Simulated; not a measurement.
# La_Sn in SnO2 (P4_2/mnm), charge +1, part 2 of 2

How does the lattice of SnO2 (P4_2/mnm) respond to La_Sn at charge +1, and which states lie at the filling edge? The model is a cell of 72 host atoms with 1 Sn taken out and 1 La put in.

Plane-wave PAW DFT, r2SCAN; relaxation and single points of a defect supercell at fixed charge in a uniform background.

So far: The structure; Relaxing the atoms, r2SCAN.

## Step 3: Single point

Level of this step: plane-wave PAW DFT, r2SCAN; single point of a charged defect supercell on the structure relaxed with r2SCAN; PAW set soft_1.

The relaxed structure is kept and the sampling changed to a 2×2×2 shifted mesh. This run also reports how far each state near the gap is spread.

The sampling is now a 2×2×2 shifted mesh.

qp1.point/input.yaml reads:

```yaml
crystal:
  checkpoint: "../qp1.relax_smeared.run"
  host: checkpoint
total_charge: 1
basis:
  ecutwfc: 500
  xc_grid: 2
hamiltonian:
  xc: r2scan
  pseudopotentials: { kind: paw, paw: { folder: soft_1 } }
kpoints:
  mp_grid: { grid: [2, 2, 2], shift: [0.5, 0.5, 0.5] }
scf:
  occupations: { method: fermi_dirac, width: 0.01 }
  max_iter: 100
output:
  forces: true
  eigenvalues: true
  charged_corrections:
    epsilon: [4.6, 4.6, 4.91]
    static_epsilon: [13.48, 13.48, 10.42]
    defect_position: [0.5, 0.5, 0.666667]
  eigenstates: { localisation: true }
  populations: true
  band_densities: [{ bands: [v1, v1] }, { bands: [c1, c1] }]
  write_density: true
  write_potential: true
  volumetric_format: npy
checkpoint:
  read: "../qp1.relax_smeared.run"
  write: "../qp1.point.run"
  compress: false
  write_wavefunctions: false
  write_every: 100000
```

The run is started by

```sh
$ dft run input.yaml --threads 4 --pin off --max-ram 15073MiB --backend cpu --events-out ev --progress --plain --runs-dir out
```

Numbers of over 12 decimals in the logs are rounded to 6 here.

The program printed:

```text
[...]
crystal.checkpoint: the structure is that of <dir>, a `relax` run, at its step 10: its result, under r2scan at a charge of 1 e; 72 atoms read, 0 with a starting moment; crystal.structure_sha256 for this input is
La: projections on atomic orbitals take those of the free atom [Kr 4d10] 4f0 5s2 5p6 5d1 6s2, of charge +0.00 (hamiltonian.pseudopotentials.projection_atoms); the dataset's partial waves leave at most 1.9e-5 of an orbital's norm unspanned inside its sphere
[...]
Crystal: 72 atoms, lattice volume = 869.415 Å³
Basis set: ecut = 500 eV, 22119 PW (Γ), exchange–correlation on 144×144×144 points (8 copies of the dense FFT grid, shifted against one another)
Bands: 382, of which v1, the nominal top of the filled ones, is band 310 counted from 1 (309 counted from 0)
Symmetry: 1 space group operations
[...]
k-points: 4 of 8 (time reversal used)
[...]
SCF iter   9: F=-172466.384320 eV  HF=-172466.384320 eV  |F-HF|=4.92e-8  |Δ(HF+E_count)|=   4.39e-8  Δρ=2.03e-6  dr2=5.54e-8  dr2_τ=1.02e-9  ethr=1.61e-11  ⟨swp⟩=11.0  Hψ=10617  notcnv=0
SCF 1 converged in 9 iterations: F = -172466.384320 eV  dr2 = 5.54e-8
[...]
SCF converged after 9 iterations
Free energy (F): -172466.384320 eV
[...]
Internal energy: -172466.377984 eV  (E = F + TS)
E sigma→0 (E₀):  -172466.381152 eV
Entropy (-TS):   -0.006336 eV (-0.088 meV/atom)
Fermi energy:    8.830882 eV
[...]
--- Forces (eV/Å), atoms counted from 1 ---
  atom   1  Sn    -0.01493326    -0.00479916     0.00696746
  atom   2  Sn    -0.00114838     0.00482426     0.00920027
  [... 15 atoms left out ...]
  atom  18  O     -0.00924723     0.00943106     0.01651779
  [... 9 atoms left out ...]
  atom  28  O      0.02753977     0.02190895     0.02560346
  [... 5 atoms left out ...]
  atom  34  O     -0.02243844    -0.02678673    -0.02454687
  [... 10 atoms left out ...]
  atom  45  O      0.00574910     0.03314638     0.00546398
  [... 5 atoms left out ...]
  atom  51  O     -0.03344748    -0.00804963    -0.00783448
  [... 2 atoms left out ...]
  atom  54  O     -0.00488795    -0.00544035     0.00177362
  [... 1 atom left out ...]
  atom  56  Sn     0.01583916    -0.00163292     0.01155577
  [... 5 atoms left out ...]
  atom  62  Sn     0.00663717    -0.01446008    -0.01302266
  [... 5 atoms left out ...]
  atom  68  La     0.02525757    -0.02646784     0.00071460
  [... 2 atoms left out ...]
  atom  71  O     -0.00826123     0.00925060    -0.01501288
  [... 1 atom left out ...]
  max |Σ_I F_I| component: 3.18e-3 eV/Å
[...]
F Makov-Payne    = n/a  (the rows are of the electrons' constant alone; dft place-levels tells what screens the charge)
[...]
--- Band table (eV) ---
[...]
[... further k-points left out ...]
--- Löwdin populations: 72 sites ---
  site symbol       q [e]
     0     Sn     12.1278
     1     Sn     12.1201
  [... 15 atoms left out ...]
    17      O      6.7469
  [... 9 atoms left out ...]
    27      O      6.7660
  [... 5 atoms left out ...]
    33      O      6.7658
  [... 10 atoms left out ...]
    44      O      6.7433
  [... 5 atoms left out ...]
    50      O      6.7434
  [... 2 atoms left out ...]
    53      O      6.8408
  [... 1 atom left out ...]
    55     Sn     12.1121
  [... 5 atoms left out ...]
    61     Sn     12.1121
  [... 5 atoms left out ...]
    67     La     10.0942
  [... 2 atoms left out ...]
    70      O      6.7468
  [... 1 atom left out ...]
  spilling = 0.004894 (of n_electrons = 620.000000)
--- Band densities, each state counted as filled ---
  window                                       electrons  max residual (eV)  cut levels
  bands: [v1, v1]                               2.000000             2.5e-9           0
  bands: [c1, c1]                               2.000000             1.1e-7           0
```

The job ended after 3.5 min (4 threads of Arm Neoverse V1, shared host; peak memory 7.3 GiB; 14 min of CPU time).

Under r2SCAN at a 2×2×2 shifted mesh the largest force component on this structure is 0.03 eV/Å.

States next to the filling edge at the first k-point, on the run's own zero (eigenstates.tsv). The participation number counts the atoms that a state is spread over, of 72; bands count from 0.

| spin | band | energy (eV) | occupation | participation | largest share on | share |
| --- | --- | --- | --- | --- | --- | --- |
| both | 304 | 8.477 | 2.00 | 33.0 | O71 | 0.07 |
| both | 305 | 8.511 | 2.00 | 32.4 | O28 | 0.07 |
| both | 306 | 8.556 | 2.00 | 23.5 | O28 | 0.08 |
| both | 307 | 8.610 | 2.00 | 16.9 | O28 | 0.13 |
| both | 308 | 8.734 | 2.00 | 12.7 | O18 | 0.17 |
| both | 309 | 8.779 | 1.99 | 10.1 | O45 | 0.18 |
| both | 310 | 8.874 | 0.03 | 42.2 | O45 | 0.04 |
| both | 311 | 12.094 | 0.00 | 67.9 | Sn1 | 0.02 |
| both | 312 | 13.489 | 0.00 | 46.2 | Sn50 | 0.04 |
| both | 313 | 13.734 | 0.00 | 52.2 | Sn13 | 0.04 |
| both | 314 | 13.796 | 0.00 | 57.2 | Sn7 | 0.04 |

Under r2SCAN at the first k-point of a 2×2×2 shifted mesh, the highest filled state is spread over 10 of 72 atoms, and the lowest empty one, 0.10 eV above it, is spread over 42 of 72 atoms.

Löwdin populations of the atoms near the centre, and their excess over far atoms of the same element, which can also hold differences between inequivalent host sites (the log counts sites from 0):

| atom | distance from the centre (Å) | electrons | excess |
| --- | --- | --- | --- |
| La68 | 0.22 | 10.094 | - |
| O28 | 2.24 | 6.766 | -0.079 |
| O34 | 2.24 | 6.766 | -0.080 |
| O71 | 2.25 | 6.747 | -0.099 |
| O18 | 2.26 | 6.747 | -0.098 |
| O45 | 2.41 | 6.743 | -0.102 |
| O51 | 2.42 | 6.743 | -0.102 |
| Sn62 | 3.25 | 12.112 | -0.012 |

Smooth density of the highest filled band in the ab plane at fractional z = 0.667, through the centre, with atoms of Sn and O and La within 0.45 Å of it.

Ten steps, logarithmic in the rise over the least value, from '_' (0.00 × 1e-2 Å⁻³) to '@' (2.21 × 1e-2 Å⁻³), each cell a mean:
```
..__________________________________________________..
______________________________________________..______
________________..::..______________________::==::____
________________..--::____________________..==++::____
__________________::::____________________..::::______
__________________________________....________________
________________________________::----..______________
____..::::..____________________--****==..____________
______::--::____________________..--++--..____________
________....______________..::::........______________
________________________....++++--____________________
______________________..::##@@%%==..__________________
______________________::**@@@@**::..__________________
________________..____::++##++..--..__________________
______________::----....::::::::....______......______
____________..--****--..__________________..::::..____
______________..==++--..____________________..________
________________..::..________________________________
________..________________________....________________
______::==::____________________..::::________________
____..==++::____________________..::..________________
______::::____________________________________________
______________________________________________________
....________________________________________________..
```
Columns run along a (9.5 Å), rows up along b (9.5 Å). Atoms in or near the plane, at fractional coordinates: Sn at (0.00, 0.00), O at (0.15, 0.15), O at (0.33, 0.34), Sn at (0.00, 0.50), O at (0.15, 0.65), O at (0.35, 0.85), Sn at (0.50, 0.00), O at (0.65, 0.16), O at (0.84, 0.35), La at (0.52, 0.48), O at (0.66, 0.67), O at (0.85, 0.85).

Smooth density of the lowest empty band in the ab plane at fractional z = 0.667, through the centre, with atoms of Sn and O and La within 0.45 Å of it.

Ten steps, logarithmic in the rise over the least value, from '_' (0.000 Å⁻³) to '@' (0.073 Å⁻³), each cell a mean:
```
______________..::::..____________________..::::..____
____________..--==++--__________________::==++++::____
____________::++%%%%==....______________--**%%##--..__
____________..==##%%%%**::______________::==##%%##==..
______________....##%%**--..____......____..==%%##==::
__..::::::______..====--..__..::====--..____::====::..
..::==**++..______......____..==##%%**--::..__....____
..--**%%%%++--..____________..==%%@@@@%%++::__________
__::==**%%%%++::______________::==++@@%%++::__________
______::****==::__________..______::++++--..__________
______..----::..________::--::..__..::::..____________
__________....________..----::::..____________________
____________....::..__..::::::----..____........______
____________::==++==::__..::--==--..__..::==++--______
__________..==##@@##--..__..::::..____..==##%%++--::__
__________..--##@@%%**--..____________..--**##%%**--..
____________..--**@@%%==::______________....==##++--..
____..::..____::++**++--..____..----..______::----..__
__::==++==..____::--::..____..--**##--________..______
..--**%%##==--______________..==##%%++--..____________
..--++##%%%%++::______________::--##%%**--____________
__....--##**==::________________..++**==::____________
______..----::..________________..::::::..____________
________......________________________________________
```
Columns run along a (9.5 Å), rows up along b (9.5 Å). Atoms in or near the plane, at fractional coordinates: Sn at (0.00, 0.00), O at (0.15, 0.15), O at (0.33, 0.34), Sn at (0.00, 0.50), O at (0.15, 0.65), O at (0.35, 0.85), Sn at (0.50, 0.00), O at (0.65, 0.16), O at (0.84, 0.35), La at (0.52, 0.48), O at (0.66, 0.67), O at (0.85, 0.85).

Valence density in the ab plane at fractional z = 0.667, through the centre, with atoms of Sn and O and La within 0.45 Å of it. It is the smooth field of the valence electrons, not physical close to the nuclei.

Values in units of 1e0 e/Å³, 13 rows by 16 columns, each cell a mean:
```
5.8 1.1 0.1 0.0 0.1 0.5 0.6 3.7 4.9 0.8 0.1 0.0 0.2 0.5 0.7 3.7
0.3 0.1 0.1 0.1 0.9 4.8 2.6 0.4 0.2 0.1 0.1 0.1 0.8 4.9 3.2 0.5
0.0 0.1 0.1 0.1 0.7 3.3 1.8 0.2 0.0 0.1 0.2 0.2 0.6 2.7 1.8 0.2
0.1 0.5 1.9 0.9 0.2 0.2 0.1 0.0 0.1 0.6 3.2 1.9 0.3 0.2 0.1 0.0
0.2 1.5 6.0 2.5 0.2 0.0 0.0 0.1 0.2 0.9 4.8 2.8 0.3 0.1 0.1 0.1
3.2 0.9 1.1 0.5 0.1 0.0 0.2 0.8 1.2 0.8 0.6 0.3 0.1 0.1 0.3 2.4
8.6 1.3 0.1 0.0 0.0 0.1 0.5 1.6 1.7 1.5 0.3 0.0 0.1 0.2 0.6 6.5
1.3 0.3 0.1 0.1 0.6 1.5 0.7 1.0 1.4 0.9 0.2 0.1 0.8 2.6 1.2 1.1
0.1 0.1 0.1 0.2 2.4 6.3 1.7 0.2 0.2 0.1 0.1 0.2 1.5 5.8 2.2 0.2
0.0 0.2 0.3 0.3 0.7 1.4 0.4 0.1 0.1 0.3 0.6 0.3 0.3 0.7 0.3 0.1
0.1 1.4 4.6 1.6 0.2 0.1 0.1 0.1 0.2 1.7 5.7 1.8 0.2 0.1 0.1 0.0
0.6 1.4 4.1 1.4 0.1 0.1 0.1 0.5 0.8 1.1 2.9 1.0 0.1 0.0 0.1 0.4
7.3 1.5 0.3 0.1 0.0 0.1 0.5 5.6 7.5 1.2 0.2 0.1 0.0 0.1 0.4 4.6
```
Columns run along a (9.5 Å), rows up along b (9.5 Å). Atoms in or near the plane, at fractional coordinates: Sn at (0.00, 0.00), O at (0.15, 0.15), O at (0.33, 0.34), Sn at (0.00, 0.50), O at (0.15, 0.65), O at (0.35, 0.85), Sn at (0.50, 0.00), O at (0.65, 0.16), O at (0.84, 0.35), La at (0.52, 0.48), O at (0.66, 0.67), O at (0.85, 0.85).

From the caveats of place-levels on the r2SCAN run of this state at a 2×2×2 shifted mesh, each cut to its opening words:

- charge +1: it parts from the run at its places by a charge that spreads by about 3.8 Å along one vector (1.7 Å or more is wide), by its potential at epsilon [4.6, 4.6, [...]
- charge +1: its alignment with the host at atomic sites is doubtful: the mean over the far sites moves by +0.0529 eV from their farther parts to their nearer, more than [...]
- charge +1: its displacements don't fall off away from the defect: farther atoms stand 0.019 Å off the host's places

## Step 4: Outcome

| Item | Value |
| --- | --- |
| charge | +1 |
| total moment | none, the run has no spin polarisation |
| energy over the lowest state of this charge, uncorrected | 0.05 eV |
| energy gained in the first finished relaxation of this state as set up | 4.36 eV, from the randomly displaced start |
| largest displacement from the ideal sites | 0.36 Å |
| neighbours of La68 | O 2.27, O 2.27, O 2.29, O 2.29, O 2.38, O 2.38 Å |
| move of La68 off its site | 0.22 Å |
| highest filled state at the first k-point | spread over 10 of 72 atoms |
| lowest empty state at the first k-point | 0.10 eV above it, spread over 42 of 72 atoms |

What this shows: At charge +1 the cell relaxes by 4.36 eV from its start (a figure that depends in part on that start) in its first finished relaxation; after the last one (r2SCAN) atoms stand up to 0.36 Å from the ideal sites; at the first k-point the highest filled state is spread over 10 of 72 atoms and the lowest empty one lies 0.10 eV above it. place-levels (r2SCAN) holds charge +1 at 2 μB (lowest) and 0 μB (0.03 eV over the lowest), and puts (+1/0) at -0.02 eV (with band filling) above the valence top, with a gap of 1.80 eV. Another run of this charge, with another spin or start, lies 0.05 eV lower under r2SCAN at a 2×2×2 shifted mesh, a margin that sampling or further relaxation can turn. The energy fell by 4.362 eV from the randomly displaced start; against the sites as typed, O51 ends farthest off, by 0.36 Å, once the mean shift is taken out. Fixed occupations did not converge here, and a width of 0.01 eV did. Keep in mind: r2SCAN makes the gap too small and tends to spread out bound carriers; spin–orbit coupling, which can matter with heavy atoms, is left out.

[Logs are printed without paths, hosts, clocks, repeated set-up lines and the standing remarks that a program may print on its own settings, such as how far it seeks lower states.]

[Hosts, paths, dates, database ids (printed as entryN), source tags and the programs' standing remarks are cut or masked in the printed files.]

[A defect's name tells the site on which it was built; relaxed atoms can leave that site.]

[For some hosts the program warned that the k-mesh of the response run may be too coarse for force constants and the static dielectric constant; such warnings are not shown here.]
